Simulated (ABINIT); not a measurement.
An input for ABINIT 10.8.3 (BaO (Fm-3m)):

```
acell 3*1.0 Angstrom
rprim 
  -0.000000000000 2.750000000000 2.750000000000
  2.750000000000 -0.000000000000 2.750000000000
  2.750000000000 2.750000000000 -0.000000000000
ntypat 2
znucl 56 8
natom 2
typat 1 2
xred 
  0.000000000000 0.000000000000 0.000000000000
  0.500000000000 0.500000000000 0.500000000000
pp_dirpath "pseudos"
pseudos "Ba.upf, O.upf"
ecut 36
ngkpt 4 4 4
nshiftk 1
shiftk 0 0 0
kptopt 1
chksymbreak 0
istwfk *1
occopt 1
irdwfk 1
optdriver 4
nband 160
gwcalctyp 10
ecutsigx 36
symsigma 1
nkptgw 8
kptgw 
  0.0000000000 0.0000000000 0.0000000000
  0.2500000000 0.0000000000 0.0000000000
  0.5000000000 0.0000000000 0.0000000000
  0.2500000000 0.2500000000 0.0000000000
  0.5000000000 0.2500000000 0.0000000000
  -0.2500000000 0.2500000000 0.0000000000
  0.5000000000 0.5000000000 0.0000000000
  -0.2500000000 0.5000000000 0.2500000000
bdgw 
  1 14
  1 14
  1 14
  1 14
  1 14
  1 14
  1 14
  1 14
ecuteps 7.2
irdscr 1
ppmodel 1
irdqps 1
indata_prefix "in"
outdata_prefix "out"
tmpdata_prefix "tmp"
```

The database entry behind the starting cell differs from later determinations by our own check (about 0.7 % short), so it need not match the best structure at ambient conditions.

```sh
OMP_NUM_THREADS=1 mpirun -n 4 abinit run.abi > log
```

**Question.** Estimate wall time and host memory on 4 MPI ranks of Arm Neoverse V1, shared host.

It took 5 min; on shared hardware allow 2.5 min to 9.9 min. Peak host memory was 1.2 GiB.

[Paths, hosts, dates, memory and timing lines, banners, echoed tables and standing remarks are left out of the program output.]

[Logs are printed without paths, hosts, clocks, repeated set-up lines and the standing remarks that a program may print on its own settings, such as how far it seeks lower states.]

[Runs of the session that timed out or met a known fault of the program may be left out.]

[Hosts, paths, dates, database ids (printed as entryN), source tags and the programs' standing remarks are cut or masked in the printed files.]

[G0W0 gaps are taken among the corrected bands and points alone; a level outside them can change the order at an edge.]

[Where the unnamed code stands beside ABINIT at settings called matched, ABINIT's density can come from a denser mesh and the files from another edition; pairs whose starting gaps differed by over 0.03 eV were left out, so agreement reads better than it is.]
